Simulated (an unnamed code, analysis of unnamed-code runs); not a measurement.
# The substitutional impurity Y_Al in Al2O3 (R-3c) at charge 0, part 3 of 3

Aim: the structure, spin and electronic states of Y_Al in Al2O3 (R-3c) with charge 0. The model is a cell of 80 host atoms with 1 Al taken out and 1 Y put in.

unnamed code; plane-wave PAW DFT, PBE; relaxation and single points of a defect supercell.

So far. Step 3 (Levels and charges at this geometry): Under PBE at the zone centre alone, the highest filled state is spread over 15 of 80 atoms, and the lowest empty one, 5.76 eV above it, is spread over 79 of 80 atoms.

## 4. One more run at this charge

Level of this step: plane-wave PAW DFT, PBE; relaxation of a defect supercell at fixed charge, one choice changed; PAW set soft_1 (unnamed code).

The first relaxation is repeated from another random start, with a change in its input.

The input, q0.try0/input.yaml:

```yaml
crystal:
  lattice:
    - [4.80788353, 2.77583285, 8.7484142]
    - [-4.80788353, 2.77583285, 8.7484142]
    - [0.0, -5.5516657, 8.7484142]
  atoms:
    - { symbol: Al, position: [0.32394385, 0.32394385, 0.32394385] }
    - { symbol: "Y", position: [0.42605615, 0.42605615, 0.42605615] }
    - { symbol: Al, position: [0.07394385, 0.07394385, 0.07394385] }
    - { symbol: Al, position: [0.17605615, 0.17605615, 0.17605615] }
    - { symbol: O, position: [0.22192543, 0.02807457, 0.375] }
    - { symbol: O, position: [0.47192543, 0.125, 0.27807457] }
    - { symbol: O, position: [0.02807457, 0.375, 0.22192543] }
    - { symbol: O, position: [0.375, 0.22192543, 0.02807457] }
    - { symbol: O, position: [0.125, 0.27807457, 0.47192543] }
    - { symbol: O, position: [0.27807457, 0.47192543, 0.125] }
    - { symbol: Al, position: [0.32394385, 0.32394385, 0.82394385] }
    - { symbol: Al, position: [0.42605615, 0.42605615, 0.92605615] }
    - { symbol: Al, position: [0.07394385, 0.07394385, 0.57394385] }
    - { symbol: Al, position: [0.17605615, 0.17605615, 0.67605615] }
    - { symbol: O, position: [0.22192543, 0.02807457, 0.875] }
    - { symbol: O, position: [0.47192543, 0.125, 0.77807457] }
    - { symbol: O, position: [0.02807457, 0.375, 0.72192543] }
    - { symbol: O, position: [0.375, 0.22192543, 0.52807457] }
    - { symbol: O, position: [0.125, 0.27807457, 0.97192543] }
    - { symbol: O, position: [0.27807457, 0.47192543, 0.625] }
    - { symbol: Al, position: [0.32394385, 0.82394385, 0.32394385] }
    - { symbol: Al, position: [0.42605615, 0.92605615, 0.42605615] }
    - { symbol: Al, position: [0.07394385, 0.57394385, 0.07394385] }
    - { symbol: Al, position: [0.17605615, 0.67605615, 0.17605615] }
    - { symbol: O, position: [0.22192543, 0.52807457, 0.375] }
    - { symbol: O, position: [0.47192543, 0.625, 0.27807457] }
    - { symbol: O, position: [0.02807457, 0.875, 0.22192543] }
    - { symbol: O, position: [0.375, 0.72192543, 0.02807457] }
    - { symbol: O, position: [0.125, 0.77807457, 0.47192543] }
    - { symbol: O, position: [0.27807457, 0.97192543, 0.125] }
    - { symbol: Al, position: [0.32394385, 0.82394385, 0.82394385] }
    - { symbol: Al, position: [0.42605615, 0.92605615, 0.92605615] }
    - { symbol: Al, position: [0.07394385, 0.57394385, 0.57394385] }
    - { symbol: Al, position: [0.17605615, 0.67605615, 0.67605615] }
    - { symbol: O, position: [0.22192543, 0.52807457, 0.875] }
    - { symbol: O, position: [0.47192543, 0.625, 0.77807457] }
    - { symbol: O, position: [0.02807457, 0.875, 0.72192543] }
    - { symbol: O, position: [0.375, 0.72192543, 0.52807457] }
    - { symbol: O, position: [0.125, 0.77807457, 0.97192543] }
    - { symbol: O, position: [0.27807457, 0.97192543, 0.625] }
    - { symbol: Al, position: [0.82394385, 0.32394385, 0.32394385] }
    - { symbol: Al, position: [0.92605615, 0.42605615, 0.42605615] }
    - { symbol: Al, position: [0.57394385, 0.07394385, 0.07394385] }
    - { symbol: Al, position: [0.67605615, 0.17605615, 0.17605615] }
    - { symbol: O, position: [0.72192543, 0.02807457, 0.375] }
    - { symbol: O, position: [0.97192543, 0.125, 0.27807457] }
    - { symbol: O, position: [0.52807457, 0.375, 0.22192543] }
    - { symbol: O, position: [0.875, 0.22192543, 0.02807457] }
    - { symbol: O, position: [0.625, 0.27807457, 0.47192543] }
    - { symbol: O, position: [0.77807457, 0.47192543, 0.125] }
    - { symbol: Al, position: [0.82394385, 0.32394385, 0.82394385] }
    - { symbol: Al, position: [0.92605615, 0.42605615, 0.92605615] }
    - { symbol: Al, position: [0.57394385, 0.07394385, 0.57394385] }
    - { symbol: Al, position: [0.67605615, 0.17605615, 0.67605615] }
[... 6 lines left out ...]
    - { symbol: Al, position: [0.82394385, 0.82394385, 0.32394385] }
    - { symbol: Al, position: [0.92605615, 0.92605615, 0.42605615] }
    - { symbol: Al, position: [0.57394385, 0.57394385, 0.07394385] }
    - { symbol: Al, position: [0.67605615, 0.67605615, 0.17605615] }
[... 4 lines left out ...]
    - { symbol: O, position: [0.625, 0.77807457, 0.47192543] }
    - { symbol: O, position: [0.77807457, 0.97192543, 0.125] }
    - { symbol: Al, position: [0.82394385, 0.82394385, 0.82394385] }
    - { symbol: Al, position: [0.92605615, 0.92605615, 0.92605615] }
    - { symbol: Al, position: [0.57394385, 0.57394385, 0.57394385] }
    - { symbol: Al, position: [0.67605615, 0.67605615, 0.67605615] }
    - { symbol: O, position: [0.72192543, 0.52807457, 0.875] }
    - { symbol: O, position: [0.97192543, 0.625, 0.77807457] }
    - { symbol: O, position: [0.52807457, 0.875, 0.72192543] }
    - { symbol: O, position: [0.875, 0.72192543, 0.52807457] }
    - { symbol: O, position: [0.625, 0.77807457, 0.97192543] }
    - { symbol: O, position: [0.77807457, 0.97192543, 0.625] }
  host:
    repeats: [2, 2, 2]
    atoms:
      - { symbol: Al, position: [0.64788771, 0.64788771, 0.64788771] }
      - { symbol: Al, position: [0.85211229, 0.85211229, 0.85211229] }
      # ... 8 more atoms of the perfect host
basis:
  ecutwfc: 420
  xc_grid: 2
hamiltonian:
  xc: pbe
  pseudopotentials: { kind: paw, paw: { folder: soft_1 } }
kpoints:
  mp_grid: { grid: [1, 1, 1] }
scf:
  occupations: { method: cold, width: 0.2 }
  max_iter: 80
output:
  forces: true
  charged_corrections:
    epsilon: [3.29, 3.29, 3.26]
    static_epsilon: [9.66, 9.66, 11.75]
    defect_position: [0.426056, 0.426056, 0.426056]
relax:
  f_tol: 0.01
  max_steps: 40
  random_displacement: { amplitude: 0.05, seed: 567 }
```

Launch:

```bash
$ dft run input.yaml --threads 4 --pin off --max-ram 7536MiB --backend cpu --events-out ev --progress --plain --runs-dir out
```

Numbers of over 12 decimals in the logs are rounded to 6 here.

The log of the run:

```text
[...]
Crystal: 80 atoms, lattice volume = 700.532 Å³
Basis set: ecut = 420 eV, 13721 PW (Γ), exchange–correlation on 144×144×144 points (8 copies of the dense FFT grid, shifted against one another)
Bands: 276, of which v1, the nominal top of the filled ones, is band 196 counted from 1 (195 counted from 0)
Symmetry: 1 space group operations
k-points: 1
[...]
SCF iter   1: F=—  HF=-47895.545428 eV  |F-HF|=—  |Δ(HF+E_count)|=         —  Δρ=1.28e-1  dr2=1.25e2  ethr=3.10e-3  ⟨swp⟩=6.0  Hψ=1184  notcnv=0  defer=33
[...]
SCF iter   9: F=-47859.629177 eV  HF=-47859.629177 eV  |F-HF|=5.23e-8  |Δ(HF+E_count)|=   1.25e-6  S|Δr|=    0.00e0  Δρ=1.34e-5  dr2=9.34e-7  ethr=6.38e-10  ⟨swp⟩=3.0  Hψ=974  notcnv=0
SCF 1 converged in 9 iterations: F = -47859.629177 eV  dr2 = 9.34e-7
[...]
relax step   1: F+E_penalty+E_count = -47859.62917735 eV  Δ(F+E_penalty+E_count) = +0.000e0 eV  max|allowed force component| = 1.087e1 eV/Å  Δτ_max = 0.0000 Å  (9 SCF iters, dr2 threshold 2.50e-6 eV, accepted)
[...]
relax step   2: F+E_penalty+E_count = -47865.59600801 eV  Δ(F+E_penalty+E_count) = -5.967e0 eV  max|allowed force component| = 2.542e0 eV/Å  Δτ_max = 0.1950 Å  (6 SCF iters, dr2 threshold 1.00e-4 eV, accepted)
[...]
relax step   5: F+E_penalty+E_count = -47867.08685934 eV  Δ(F+E_penalty+E_count) = -4.154e-3 eV  max|allowed force component| = 2.158e-2 eV/Å  Δτ_max = 0.0091 Å  (5 SCF iters, dr2 threshold 4.05e-7 eV, accepted)
[...]
--- Forces (eV/Å), atoms counted from 1 ---
  atom   1  Al    -0.00026016     0.00006030    -0.00026847
  atom   2  Y     -0.00017861    -0.00016014     0.00309775
  [... 15 atoms left out ...]
  atom  18  O      0.00100720    -0.00070562    -0.00068120
  [... 1 atom left out ...]
  atom  20  O      0.00086779     0.00150971    -0.00097066
  [... 4 atoms left out ...]
  atom  25  O     -0.00120479    -0.00062562    -0.00068526
  atom  26  O      0.00102665    -0.00179155    -0.00079635
  [... 6 atoms left out ...]
  atom  33  Al    -0.00102453    -0.00019970    -0.00066237
  [... 13 atoms left out ...]
  atom  47  O      0.00009376     0.00128583    -0.00080631
  [... 1 atom left out ...]
  atom  49  O     -0.00160669    -0.00006039    -0.00092498
  [... 13 atoms left out ...]
  atom  63  Al    -0.00012192     0.00098354    -0.00062787
  [... 17 atoms left out ...]
  max |Σ_I F_I| component: 1.39e-5 eV/Å
--- Band table (eV) ---
[...]
--- Relaxed structure (6 steps of the walk, 6 accepted, 0 SCFs on fresh bases) ---
  F+E_penalty+E_count = -47867.08694949 eV   max|allowed force component| = 3.098e-3 eV/Å
  atoms:
    - { symbol: Al, position: [0.324878, 0.325955, 0.325585] }
    - { symbol: Y, position: [0.436870, 0.437949, 0.437575] }
    [... 15 atoms left out ...]
    - { symbol: O, position: [0.378078, 0.209530, 0.530099] }
    [... 1 atom left out ...]
    - { symbol: O, position: [0.246442, 0.473037, 0.659615] }
    [... 4 atoms left out ...]
    - { symbol: O, position: [0.208451, 0.530471, 0.378785] }
    - { symbol: O, position: [0.471955, 0.659991, 0.247145] }
    [... 6 atoms left out ...]
    - { symbol: Al, position: [0.063908, 0.575151, 0.579241] }
    [... 13 atoms left out ...]
    - { symbol: O, position: [0.529392, 0.379158, 0.209159] }
    [... 1 atom left out ...]
    - { symbol: O, position: [0.658908, 0.247521, 0.472664] }
    [... 13 atoms left out ...]
    - { symbol: Al, position: [0.574073, 0.579611, 0.064615] }
    [... 17 atoms left out ...]
[key lines of the parts left out:]
SCF converged after 5 iterations
Free energy (F): -47867.086949 eV
Fermi energy:    10.816047 eV
```

Run time: 28 s. Hardware: 4 threads of Arm Neoverse V1, shared host; peak memory 0.97 GiB.

What was changed: wide smearing. The energy stays within 0.1 meV, so this change doesn't matter here.

From the caveats of place-levels on the PBE run of this state at the zone centre alone, each cut to its opening words:

- charge 0: its only k-point is the zone centre, where a defect's energies can be off by tenths of an eV or more
- charge 0: its alignment with the host at atomic sites is doubtful: the mean over the far sites moves by -0.0830 eV from their farther parts to their nearer, more than [...]
- charge 0: its displacements don't fall off away from the defect: farther atoms stand 0.018 Å off the host's places

## 5. Summary of results

| Quantity | Value |
| --- | --- |
| charge | 0 |
| total moment | none, the run has no spin polarisation |
| energy gained in the first finished relaxation of this state as set up | 6.35 eV, from the randomly displaced start |
| largest displacement from the ideal sites | 0.32 Å |
| neighbours of Y2 | O 2.07, O 2.07, O 2.07, O 2.30, O 2.30, O 2.30 Å |
| move of Y2 off its site | 0.30 Å |
| highest filled state at the first k-point | spread over 15 of 80 atoms |
| lowest empty state at the first k-point | 5.76 eV above it, spread over 79 of 80 atoms |

At charge 0 the cell relaxes by 6.35 eV from its start (a figure that depends in part on that start) in its first finished relaxation; after the last one (PBE) atoms stand up to 0.32 Å from the ideal sites; at the first k-point the highest filled state is spread over 15 of 80 atoms and the lowest empty one lies 5.76 eV above it. place-levels (PBE) holds charge 0 at 0 μB, and puts (+1/0) at 0.00 eV (with band filling) above the valence top, with a gap of 5.85 eV. The energy fell by 6.354 eV from the randomly displaced start; against the sites as typed, O49 ends farthest off, by 0.32 Å, once the mean shift is taken out. Limits: sampling at the zone centre alone can move energies of charged and open-shell states by tenths of an eV or more in cells of this size; PBE makes the gap too small and tends to spread out bound carriers.

[Logs are printed without paths, hosts, clocks, repeated set-up lines and the standing remarks that a program may print on its own settings, such as how far it seeks lower states.]

[Hosts, paths, dates, database ids (printed as entryN), source tags and the programs' standing remarks are cut or masked in the printed files.]

[A defect's name tells the site on which it was built; relaxed atoms can leave that site.]

[For some hosts the program warned that the k-mesh of the response run may be too coarse for force constants and the static dielectric constant; such warnings are not shown here.]
